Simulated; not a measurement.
# Trilayer H-MoTe2: surface electronic structure, part 2 of 3

Wanted: the bands by layer, the work function or ionisation potential, and valence spectra of trilayer H-MoTe2.

From the literature, measured:
- Spin–orbit splitting, near Gamma, from A'-B' exciton separation: 262.9 meV (FTIR transmittance, Lorentz fit; 2 nm (3 layers) CVD film on quartz; 8 K; Separation of fitted exciton peaks assigned to Gamma, not a direct band splitting; model-dependent assignment; 2 nm CVD film). “Unusually large exciton binding energy in multilayered 2H-MoTe2”, 2022, pmc:8927107.

DFT, PBEsol, plane-wave PAW, default files, scalar-relativistic (the session's first sound run).

So far, gap on the k-mesh (eV): step 2 (the crystal that the slab is cut from) 0.737.

### 4. Bands by layer

The main run: bands along the zone's path, each state's share in the top and middle regions, the DOS and the planar potential.

input.yaml reads:

```yaml
crystal:
  lattice:
    - [3.5182000002, 0.0, 0.0]
    - [-1.7591000001, 3.0468505758, 0.0]
    - [0.0, 0.0, 32.5787888]
  atoms:
    - { symbol: Te, position: [0.6666666667, 0.3333333333, 0.7571584542] }
    - { symbol: Mo, position: [0.3333333333, 0.6666666667, 0.7024391154] }
    - { symbol: Te, position: [0.6666666667, 0.3333333333, 0.6475914242] }
    - { symbol: Te, position: [0.3333333333, 0.6666666667, 0.5546928919] }
    - { symbol: Mo, position: [0.6666666667, 0.3333333333, 0.5] }
    - { symbol: Te, position: [0.3333333333, 0.6666666667, 0.4453071081] }
    - { symbol: Te, position: [0.6666666667, 0.3333333333, 0.3524085758] }
    - { symbol: Mo, position: [0.3333333333, 0.6666666667, 0.2975608846] }
    - { symbol: Te, position: [0.6666666667, 0.3333333333, 0.2428415458] }
kpoints:
  mp_grid: { grid: [12, 12, 1] }
scf:
  occupations: { method: fermi_dirac, width: 0.02 }
  n_extra_bands: 13
hamiltonian:
  xc: pbesol
  pseudopotentials: { kind: paw }
output:
  forces: true
  write_potential: true
  volumetric_format: []
  efg: { contact_densities: true }
  dos:
    projected: true
    de: 0.05
    e_range: [-30, 12]
    method: { smearing: { sigma: 0.12, scheme: gaussian } }
  eigenstates:
    kpoints:
      - [0.33333333, 0.33333333, 0.0]
      - [0.31666667, 0.31666667, 0.0]
      - [0.3, 0.3, 0.0]
      - [0.28333333, 0.28333333, 0.0]
      - [0.26666667, 0.26666667, 0.0]
      - [0.25, 0.25, 0.0]
      # [... 40 more points ...]
      - [0.36666667, 0.26666667, 0.0]
      - [0.35, 0.3, 0.0]
    e_range: [-8.0, 6.0]
    unfold:
      supercell_matrix: [[1, 0, 0], [0, 1, 0], [0, 0, 1]]
      layers:
        axis: 3
        edges: [0.120062, 0.324985, 0.417856, 0.582144, 0.675014, 0.879937]
```

Command:

```console
$ dft run input.yaml --threads 4 --pin off --max-ram 12288MiB --backend cpu --events-out ev --progress --plain --runs-dir out
```

Numbers of over 12 decimals in the logs are rounded to 6 here.

Output:

```text
[...]
Crystal: 9 atoms, lattice volume = 349.226 Å³
Basis set: ecut = 420 eV, 6787 PW (Γ), exchange–correlation on 48×48×450 points (8 copies of the dense FFT grid, shifted against one another)
Bands: 82, of which v1, the nominal top of the filled ones, is band 69 counted from 1 (68 counted from 0)
Symmetry: 12 space group operations
[...]
k-points: 19 of 144 (time reversal used)
[...]
SCF iter   1: F=—  HF=-56103.911826 eV  |F-HF|=—  |Δ(HF+E_count)|=         —  Δρ=4.71e-3  dr2=1.49e-1  ethr=1.77e-3  ⟨swp⟩=8.8  Hψ=6490  notcnv=0  defer=1
[...]
SCF iter  10: F=-56103.905910 eV  HF=-56103.905910 eV  |F-HF|=2.28e-8  |Δ(HF+E_count)|=   1.52e-7  Δρ=1.91e-6  dr2=3.31e-8  ethr=7.25e-11  ⟨swp⟩=16.6  Hψ=12642  notcnv=0
SCF 1 converged in 10 iterations: F = -56103.905910 eV  dr2 = 3.31e-8
[...]
SCF converged after 10 iterations
Free energy (F): -56103.905910 eV
[...]
Internal energy: -56103.905910 eV  (E = F + TS)
E sigma→0 (E₀):  -56103.905910 eV
Entropy (-TS):   -0.000001 eV (-0.000 meV/atom)
Fermi energy:    6.807146 eV
[...]
--- Forces (eV/Å), atoms counted from 1 ---
  atom   1  Te    -0.00000000     0.00000000     0.13112632
  atom   2  Mo    -0.00000000    -0.00000000     0.07815501
  atom   3  Te     0.00000000     0.00000000     0.04266548
  atom   4  Te    -0.00000000    -0.00000000     0.00947111
  atom   5  Mo     0.00000000     0.00000000    -0.00000000
  atom   6  Te    -0.00000000    -0.00000000    -0.00947111
  atom   7  Te    -0.00000000     0.00000000    -0.04266548
  atom   8  Mo    -0.00000000    -0.00000000    -0.07815501
  atom   9  Te     0.00000000     0.00000000    -0.13112632
  max |Σ_I F_I| component: 3.24e-17 eV/Å
[...]
atom   1  Te V_zz =   -21.791749   η = 0.0000   by run symmetry: allowed
            electrostatic potential = -8644.737511 V   contact ρ = 1466657.297454 e/Å³
  atom   2  Mo V_zz =    -7.353309   η = 0.0000   by run symmetry: allowed
            electrostatic potential = -6347.271636 V   contact ρ = 594293.628521 e/Å³
  atom   3  Te V_zz =   -16.637500   η = 0.0000   by run symmetry: allowed
            electrostatic potential = -8644.705740 V   contact ρ = 1466660.783332 e/Å³
  atom   4  Te V_zz =   -16.852862   η = 0.0000   by run symmetry: allowed
            electrostatic potential = -8644.691085 V   contact ρ = 1466660.642915 e/Å³
  atom   5  Mo V_zz =    -7.789871   η = 0.0000   by run symmetry: allowed
            electrostatic potential = -6347.275108 V   contact ρ = 594293.711295 e/Å³
  atom   6  Te V_zz =   -16.852862   η = 0.0000   by run symmetry: allowed
            electrostatic potential = -8644.691085 V   contact ρ = 1466660.642915 e/Å³
  atom   7  Te V_zz =   -16.637500   η = 0.0000   by run symmetry: allowed
            electrostatic potential = -8644.705740 V   contact ρ = 1466660.783332 e/Å³
  atom   8  Mo V_zz =    -7.353309   η = 0.0000   by run symmetry: allowed
            electrostatic potential = -6347.271636 V   contact ρ = 594293.628521 e/Å³
  atom   9  Te V_zz =   -21.791749   η = 0.0000   by run symmetry: allowed
            electrostatic potential = -8644.737511 V   contact ρ = 1466657.297454 e/Å³
--- Band table (eV; the first three rows and the last of 19) ---
  k-point 0: bands = [... 65 lower, 5.2213, 5.4072, 6.5568, 6.6137, 9.0522, 9.0522, 9.1188, 9.1188, ... 9 higher]
  k-point 1: bands = [... 65 lower, 5.4157, 5.4560, 6.4046, 6.5477, 8.7345, 8.7730, 8.8760, 8.9540, ... 9 higher]
  k-point 2: bands = [... 65 lower, 5.4144, 5.4305, 5.8857, 6.0682, 8.1239, 8.1942, 8.3022, 8.3425, ... 9 higher]
  k-point 18: bands = [... 65 lower, 4.4936, 5.8511, 5.9904, 6.1343, 7.1555, 7.1674, 7.1728, 7.4008, ... 9 higher]
```

Elapsed: 72 s, on 4 threads of Arm Neoverse V1, shared host; peak memory 1.5 GiB.

This step gave:

```yaml
free_energy: -56103.9059 eV
fermi_energy: 6.807 eV
gap_on_the_k_mesh: 0.4326 eV
share_of_occupied_states_in_no_projected_shell: 0.0112 of the occupied states in the window
ionisation_potential_upper_face: 4.415 eV
upper_vacuum_level_less_the_lowest_empty_level_kohn_sham_affinity: 4.035 eV
ionisation_potential_lower_face: 4.415 eV
gap_on_the_path: 0.38 eV
```

A(k,E), total over k along the path and E. Zero: valence-band maximum.

Ten even steps from '_' (0.1 eV⁻¹) to '@' (10.4 eV⁻¹), each cell a mean:
```
::::::........::::....--==--::..::::::::----====--::::::::::
____........::::--==##@@@@@@##==--::----::----------::..____
::::....::::::::--**%%**==++%%##==--::::::::....::::::::::::
--====--::----++****--..__..::++**++==--::........::--====--
::::==++++++++++==..__________..--====++++++==========--::::
======--------::..________________..::::--------------======
::............______..........________________________....::
::....__________..::::::..::::::..____________............::
::------::::::::--::::........::--::......::--------------::
__....::--++****++++++######**++==++****++++====--......____
....::--------==++******++****######**++==--::::----::......
----::::::------++**##%%%%%%##++==========--------++==------
::::::--==----========::::::--++--::::--======----::----::::
----==++==--======::..........::====::....::::::::--====----
--==++====++++==::..____________..====--::::::::::::--++==--
++++----====--::..________________..----::::::..::::::--==++
==----==----::........______........::----::..........::--==
****++==--::..........................::------------====****
........______......................____..--::::::------::..
____________________............__________..::::::::..______
____________________________________________________________
____________________________________________________________
```
Columns: k along the path (Å⁻¹) from 0 to 2.82; rows upwards: E (eV) from -7.51 to 3.44.

A(k,E), top over k along the path and E. Zero: valence-band maximum.

Values in eV⁻¹, 12 rows by 16 columns, each cell a mean:
```
0.49 0.52 0.53 0.58 0.65 0.95 1.58 1.25 0.74 0.66 0.76 0.96 1.15 0.96 0.62 0.50
0.94 0.66 0.59 0.63 1.06 1.44 0.81 1.17 1.39 0.96 0.68 0.50 0.46 0.69 0.86 0.95
0.88 1.49 1.51 1.43 1.05 0.26 0.13 0.16 0.59 1.13 1.31 1.38 1.40 1.43 1.30 0.86
0.81 0.49 0.51 0.43 0.20 0.21 0.26 0.24 0.17 0.21 0.29 0.34 0.39 0.36 0.50 0.82
0.80 0.74 0.64 0.58 0.67 0.64 0.53 0.58 0.62 0.41 0.38 0.58 0.67 0.69 0.76 0.80
0.31 0.52 0.86 1.25 1.49 1.84 2.12 1.99 1.84 1.84 1.60 1.17 0.97 0.76 0.39 0.31
0.64 0.57 0.75 0.89 1.31 1.69 1.69 1.72 1.36 0.93 0.99 0.99 0.94 0.95 0.87 0.65
0.99 1.32 1.12 1.16 1.00 0.45 0.32 0.36 0.75 0.99 0.56 0.60 0.70 0.85 1.13 1.00
1.02 0.75 1.02 0.86 0.38 0.18 0.12 0.14 0.27 0.67 0.99 0.63 0.51 0.51 0.59 1.00
1.00 0.92 0.59 0.40 0.39 0.40 0.36 0.38 0.40 0.40 0.59 0.72 0.62 0.66 0.88 1.00
0.12 0.12 0.08 0.08 0.15 0.25 0.33 0.29 0.20 0.11 0.10 0.33 0.50 0.47 0.28 0.13
0.04 0.04 0.03 0.03 0.03 0.04 0.06 0.05 0.04 0.03 0.03 0.05 0.07 0.06 0.05 0.04
```
Columns: k along the path (Å⁻¹) from 0 to 2.82; rows upwards: E (eV) from -7.51 to 3.44.

A(k,E), middle over k along the path and E. Zero: valence-band maximum.

Ten even steps from '0' (0.03 eV⁻¹) to '9' (2.96 eV⁻¹), each cell a mean:
```
322111122113432222233333321223
111122223479997533333233332111
222223334797679854222222222222
444333456631112676432111233444
124555544100000124555555555421
555433321000000001233444444455
221112100012221000000001001122
211000001233223310000001111112
333322223211111232112233333333
111235664456765435666555421111
112333355777667888654332432211
332223447789998755544333344333
222354354543234543234444333322
333543444321111244322223344333
334334442100000124332222223533
664444421000000012422111222366
433443111111011111143211111134
765432110001110001123433334567
122110011100000011112333333321
000000000111111100000123321000
000000000000000000000000000000
000000000000000000000000000000
```
Columns: k along the path (Å⁻¹) from 0 to 2.82; rows upwards: E (eV) from -7.51 to 3.44.

Peaks of A(k,E) at the labelled points: for each region the eleven nearest the zero at most, each over 6 % of that point's highest, and the highest may be left out; weight and spread sum the levels within three half widths or 0.3 eV, so near peaks share levels. Peaks of the spectral function, the first 40 of 86 rows:

| point | weight on | E (eV) | A (1/eV) | weight near the peak | rms spread of levels (eV) |
| --- | --- | --- | --- | --- | --- |
| K | total | -5.17 | 8.411 | 7 | 0.211 |
| K | total | -4.29 | 5.995 | 6 | 0.286 |
| K | total | -3.53 | 3.679 | 5 | 0.367 |
| K | total | -3.15 | 4.069 | 3 | 0.183 |
| K | total | -2.19 | 4.569 | 3 | 0.084 |
| K | total | -0.63 | 4.097 | 3 | 0.116 |
| K | total | 0.57 | 5.927 | 4 | 0.102 |
| K | total | 1.31 | 2.831 | 3 | 0.428 |
| K | total | 1.95 | 6.061 | 4 | 0.078 |
| K | total | 3.43 | 4.223 | 4 | 0.237 |
| K | top | -5.13 | 1.607 | 1.293 | 0.207 |
| K | top | -4.39 | 1.177 | 1.029 | 0.221 |
| K | top | -3.77 | 1.013 | 1.449 | 0.388 |
| K | top | -3.51 | 1.047 | 1.296 | 0.335 |
| K | top | -3.19 | 0.978 | 1.06 | 0.256 |
| K | top | -2.25 | 0.959 | 0.656 | 0.098 |
| K | top | -0.61 | 1.271 | 0.885 | 0.1 |
| K | top | 0.57 | 1.718 | 1.1 | 0.086 |
| K | top | 1.29 | 0.88 | 0.763 | 0.383 |
| K | top | 1.99 | 1.633 | 1.073 | 0.08 |
| K | top | 3.51 | 1.14 | 1 | 0.202 |
| K | middle | -5.23 | 2.603 | 2.347 | 0.245 |
| K | middle | -4.67 | 1.46 | 2.762 | 0.418 |
| K | middle | -4.27 | 2.084 | 1.829 | 0.244 |
| K | middle | -3.13 | 1.249 | 0.768 | 0.126 |
| K | middle | -2.17 | 1.452 | 0.854 | 0.04 |
| K | middle | -0.73 | 1.249 | 0.964 | 0.138 |
| K | middle | 0.55 | 1.974 | 1.403 | 0.111 |
| K | middle | 1.91 | 2.054 | 1.313 | 0.056 |
| K | middle | 3.35 | 1.392 | 0.83 | 0.052 |
| Γ | total | -6.41 | 1.843 | 2 | 0.307 |
| Γ | total | -5.81 | 1.942 | 1 | 0 |
| Γ | total | -5.09 | 1.869 | 1 | 0 |
| Γ | total | -3.25 | 2.282 | 1 | 0 |
| Γ | total | -2.29 | 11.85 | 7 | 0.018 |
| Γ | total | -1.45 | 12.15 | 8 | 0.09 |
| Γ | total | -0.03 | 3.582 | 2 | 0.028 |
| Γ | total | 2.65 | 10.74 | 12 | 0.222 |
| Γ | top | -6.41 | 0.295 | 0.468 | 0.28 |
| Γ | top | -5.81 | 0.599 | 0.331 | 0 |

The DOS has structure finer than the step of the table below, so its rows give means over 1 eV, whole bins alone (the curve runs from -15.4 to 3.22 eV). Peaks (eV: height): total -3.0: 10.4, -1.9: 13.8, -1.2: 10.7, 1.3: 13.0; Te 5p -5.2: 6.31, -3.6: 5.49, -3.0: 5.29, -1.9: 7.09; Mo 4d -3.0: 4.58, -1.9: 6.09, -1.2: 6.24, 1.1: 9.03; Te 5s -11.1: 7.71; Mo 5s -12.9: 0.498, -12.5: 0.501, -12.1: 0.396, -5.5: 0.356.

* holds the states left over by the projection beside any projected weight of its own. The DOS by E, zero at the valence-band maximum; means over each step; values in states/eV/cell:

| E (eV) | total | Te 5p | Mo 4d | Te 5s | Mo 5s | Mo 5p* | Te 4d |
| --- | --- | --- | --- | --- | --- | --- | --- |
| -14 | 0.0702 | 0.00107 | 3.8e-4 | 0.0432 | 0.0255 | 5.3e-5 | 9.3e-7 |
| -13 | 1.52 | 0.0796 | 0.0193 | 1.01 | 0.406 | 0.00497 | 7.9e-5 |
| -12 | 4.36 | 0.291 | 0.207 | 3.47 | 0.356 | 0.0331 | 4.9e-4 |
| -11 | 6.05 | 0.193 | 0.680 | 5.05 | 0.0931 | 0.0366 | 6.9e-4 |
| -10 | 0.00241 | 1.3e-5 | 3.9e-4 | 0.00201 | 0 | 2.6e-6 | 6.7e-8 |
| -9 | 0 | 0 | 0 | 0 | 0 | 0 | 0 |
| -8 | 0 | 0 | 0 | 0 | 0 | 0 | 0 |
| -7 | 0.0112 | 0.00826 | 0.00155 | 3.1e-4 | 9.9e-4 | 6.7e-5 | 2.3e-6 |
| -6 | 2.87 | 2.08 | 0.479 | 0.0722 | 0.203 | 0.0294 | 0.00105 |
| -5 | 6.46 | 4.49 | 1.54 | 0.169 | 0.183 | 0.0753 | 0.00286 |
| -4 | 7.14 | 4.44 | 1.99 | 0.384 | 0.208 | 0.117 | 0.00395 |
| -3 | 7.51 | 4.03 | 3.06 | 0.203 | 0.0833 | 0.130 | 0.00505 |
| -2 | 10.1 | 5.27 | 4.33 | 0.252 | 0.0672 | 0.212 | 0.00528 |
| -1 | 7.49 | 3.00 | 4.17 | 0.0980 | 0.0597 | 0.170 | 0.00293 |
| 0 | 0.648 | 0.273 | 0.317 | 0.0310 | 0.00928 | 0.0176 | 2.2e-4 |
| 1 | 9.62 | 2.50 | 6.43 | 0.167 | 0.182 | 0.337 | 0.00356 |
| 2 | 7.00 | 3.26 | 3.11 | 0.208 | 0.0454 | 0.361 | 0.00330 |

This run's widths, added to any smearing of the DOS itself: Gaussian 0.35 eV, Lorentzian 0.05 eV. Intensity against binding energy, zero at the valence-band maximum; values in % of the maximum within 13 eV:

| binding energy (eV) | 21.2 eV | 60 eV | 1486.7 eV | 8047.8 eV | 9251.7 eV |
| --- | --- | --- | --- | --- | --- |
| -1 | 0.293 | 0.306 | 0.298 | 0.112 | 0.103 |
| 0 | 3.23 | 2.98 | 3.80 | 1.75 | 1.61 |
| 1 | 80.5 | 92.4 | 74.8 | 21.6 | 19.3 |
| 2 | 98.3 | 97.7 | 98.6 | 37.2 | 33.8 |
| 3 | 70.5 | 69.9 | 71.4 | 27.3 | 24.8 |
| 4 | 54.5 | 46.7 | 60.8 | 29.9 | 27.5 |
| 5 | 53.8 | 42.6 | 57.4 | 27.4 | 25.0 |
| 6 | 17.3 | 10.8 | 21.3 | 11.7 | 10.7 |
| 7 | 0.380 | 0.319 | 0.482 | 0.268 | 0.250 |
| 8 | 0.164 | 0.186 | 0.263 | 0.176 | 0.169 |
| 9 | 0.109 | 0.196 | 0.289 | 0.244 | 0.240 |
| 10 | 0.128 | 0.492 | 0.752 | 0.747 | 0.744 |
| 11 | 10.5 | 56.6 | 86.4 | 89.9 | 89.9 |
| 12 | - | 25.7 | 47.5 | 51.9 | 51.8 |
| 13 | - | 6.68 | 14.6 | 16.5 | 16.5 |
| 14 | - | 0.201 | 0.430 | 0.468 | 0.468 |
| 15 | - | 0.0771 | 0.130 | 0.128 | 0.128 |

Maxima picked by a test of local sharpness, so broad peaks and shoulders can be missing; peaks within 0.45 eV of a curve's cut are left out. Valence peaks, by row:

| photon energy (eV) | binding energy (eV) | height (% of the maximum within 13 eV) | main shell | its share (%) |
| --- | --- | --- | --- | --- |
| 21.2 | 5.207 | 62.64 | Te 5p | 65.7 |
| 21.2 | 3.607 | 65.06 | Te 5p | 56.2 |
| 21.2 | 2.957 | 71.06 | Mo 4d | 56.5 |
| 21.2 | 1.957 | 100 | Mo 4d | 55.29 |
| 21.2 | 1.157 | 87.64 | Mo 4d | 67.68 |
| 60 | 11.11 | 59.85 | Te 5s | 73.27 |
| 60 | 5.157 | 48.09 | Mo 4d | 68.6 |
| 60 | 3.607 | 59.33 | Mo 4d | 72.06 |
| 60 | 2.957 | 71.13 | Mo 4d | 83.6 |
| 60 | 1.957 | 99.45 | Mo 4d | 82.66 |
| 60 | 1.157 | 100 | Mo 4d | 88.92 |
| 1487 | 11.16 | 94.9 | Te 5s | 88.72 |
| 1487 | 5.207 | 68.08 | Te 5p | 70.31 |
| 1487 | 3.607 | 69.65 | Te 5p | 58.31 |
| 1487 | 3.007 | 71.93 | Te 5p | 50.84 |
| 1487 | 1.957 | 100 | Te 5p | 51.14 |
| 1487 | 1.157 | 81.46 | Mo 4d | 58.48 |
| 8048 | 11.16 | 100 | Te 5s | 97.62 |
| 8048 | 5.257 | 33.07 | Te 5p | 86.66 |
| 8048 | 3.657 | 32.29 | Te 5p | 73.77 |
| 8048 | 3.057 | 27.57 | Te 5p | 79.46 |
| 8048 | 1.957 | 37.67 | Te 5p | 80.53 |
| 9252 | 11.16 | 100 | Te 5s | 97.88 |
| 9252 | 5.257 | 30.18 | Te 5p | 86.3 |
| 9252 | 3.657 | 29.74 | Te 5p | 72.74 |
| 9252 | 3.057 | 25.07 | Te 5p | 79.41 |
| 9252 | 1.957 | 34.17 | Te 5p | 80.68 |

The planar mean, electrostatic potential oscillates, so the rows of the table below give means over windows of 1 Å about each position, cut where the curve ends. Its maxima inside the range that stand out by 2 % of the span (Å: eV): 8.0: -0.264, 11.4: -0.249, 13.0: 2.61, 14.5: -0.212, 18.1: -0.212, 19.5: 2.61, 21.1: -0.249, 24.6: -0.264. Its minima: 7.4: -3.69, 9.7: -14.9, 12.0: -3.76, 13.9: -3.81, 16.4: -14.7, 18.7: -3.81, 20.6: -3.76, 22.9: -14.9, 25.2: -3.69.

From the valence-band maximum. Table of planar mean, electrostatic potential by z; means over each step:

| z (Å) | planar mean, electrostatic potential (eV) |
| --- | --- |
| 0 | 4.41 |
| 1 | 4.41 |
| 2 | 4.41 |
| 3 | 4.41 |
| 4 | 4.41 |
| 5 | 4.39 |
| 6 | 3.98 |
| 7 | -0.700 |
| 8 | -2.02 |
| 9 | -8.00 |
| 10 | -11.4 |
| 11 | -3.61 |
| 12 | -2.08 |
| 13 | 1.80 |
| 14 | -2.11 |
| 15 | -3.69 |
| 16 | -11.6 |
| 17 | -7.88 |
| 18 | -2.02 |
| 19 | -0.783 |
| 20 | 0.234 |
| 21 | -1.87 |
| 22 | -6.42 |
| 23 | -12.6 |
| 24 | -4.74 |
| 25 | -2.00 |
| 26 | 2.17 |
| 27 | 4.28 |
| 28 | 4.41 |
| 29 | 4.41 |
| 30 | 4.41 |
| 31 | 4.41 |
| 32 | 4.41 |

Shapes are the site's partial DOS without matrix elements, which overweights lines from ligand s bands. The intensity, Mo L-beta2 by emission energy less the core level's binding energy, zero at the valence-band maximum; read off at these points:

| emission energy less the core level's binding energy (eV) | intensity, Mo L-beta2 (% of the unpolarised maximum) |
| --- | --- |
| -15.00 | 1.68 |
| -14.50 | 1.99 |
| -14.00 | 2.44 |
| -13.50 | 3.14 |
| -13.00 | 4.24 |
| -12.50 | 5.98 |
| -12.00 | 8.47 |
| -11.50 | 11.0 |
| -11.00 | 11.7 |
| -10.50 | 9.56 |
| -10.00 | 7.27 |
| -9.50 | 6.19 |
| -9.00 | 6.04 |
| -8.50 | 6.53 |
| -8.00 | 7.63 |
| -7.50 | 9.52 |
| -7.00 | 12.7 |
| -6.50 | 18.1 |
| -6.00 | 26.4 |
| -5.50 | 36.5 |
| -5.00 | 45.1 |
| -4.50 | 52.8 |
| -4.00 | 62.5 |
| -3.50 | 73.8 |
| -3.00 | 85.0 |
| -2.50 | 94.3 |
| -2.00 | 99.7 |
| -1.88 | 100.0 |
| -1.50 | 97.1 |
| -1.00 | 83.5 |
| -0.50 | 59.8 |
| 0.00 | 38.0 |
| 0.50 | 24.3 |
| 1.00 | 16.5 |

Sums over each group's atoms; left-over states aren't shared out by site. Site centres, by row:

| group | element | shell | occupied states | centre of occupied part (eV) | centre up to the window's top (eV) |
| --- | --- | --- | --- | --- | --- |
| layer 1 | Te | 5s | 1.794 | -10.69 | -10.08 |
| layer 1 | Te | 5p | 4.019 | -3.418 | -1.949 |
| layer 1 | Te | 4d | 0.003604 | -3.543 | -1.986 |
| layer 2 | Mo | 5s | 0.5629 | -8.493 | -7.136 |
| layer 2 | Mo | 4d | 5.535 | -3.058 | -1.133 |
| layer 3 | Te | 5s | 1.796 | -10.68 | -10.04 |
| layer 3 | Te | 5p | 4.015 | -3.593 | -2.13 |
| layer 3 | Te | 4d | 0.003791 | -3.551 | -2.033 |
| middle | Mo | 5s | 0.5642 | -8.496 | -6.91 |
| middle | Mo | 4d | 5.543 | -3.071 | -1.182 |
| other layers | Te | 5s | 7.181 | -10.69 | -10.06 |
| other layers | Te | 5p | 16.05 | -3.559 | -2.113 |
| other layers | Te | 4d | 0.01507 | -3.551 | -2.042 |
| other layers | Mo | 5s | 0.5629 | -8.493 | -7.136 |
| other layers | Mo | 4d | 5.535 | -3.058 | -1.133 |

(Part 2 of 3 ends here.)

[Logs are printed without paths, hosts, clocks, repeated set-up lines and the standing remarks that a program may print on its own settings, such as how far it seeks lower states.]

[Hosts, paths, dates, database ids (printed as entryN), source tags and the programs' standing remarks are cut or masked in the printed files.]

[Maps of the electrostatic potential energy from the program leave out the sawtooth potential of an applied field or a dipole correction, so their vacuum need not be flat; work functions include it.]
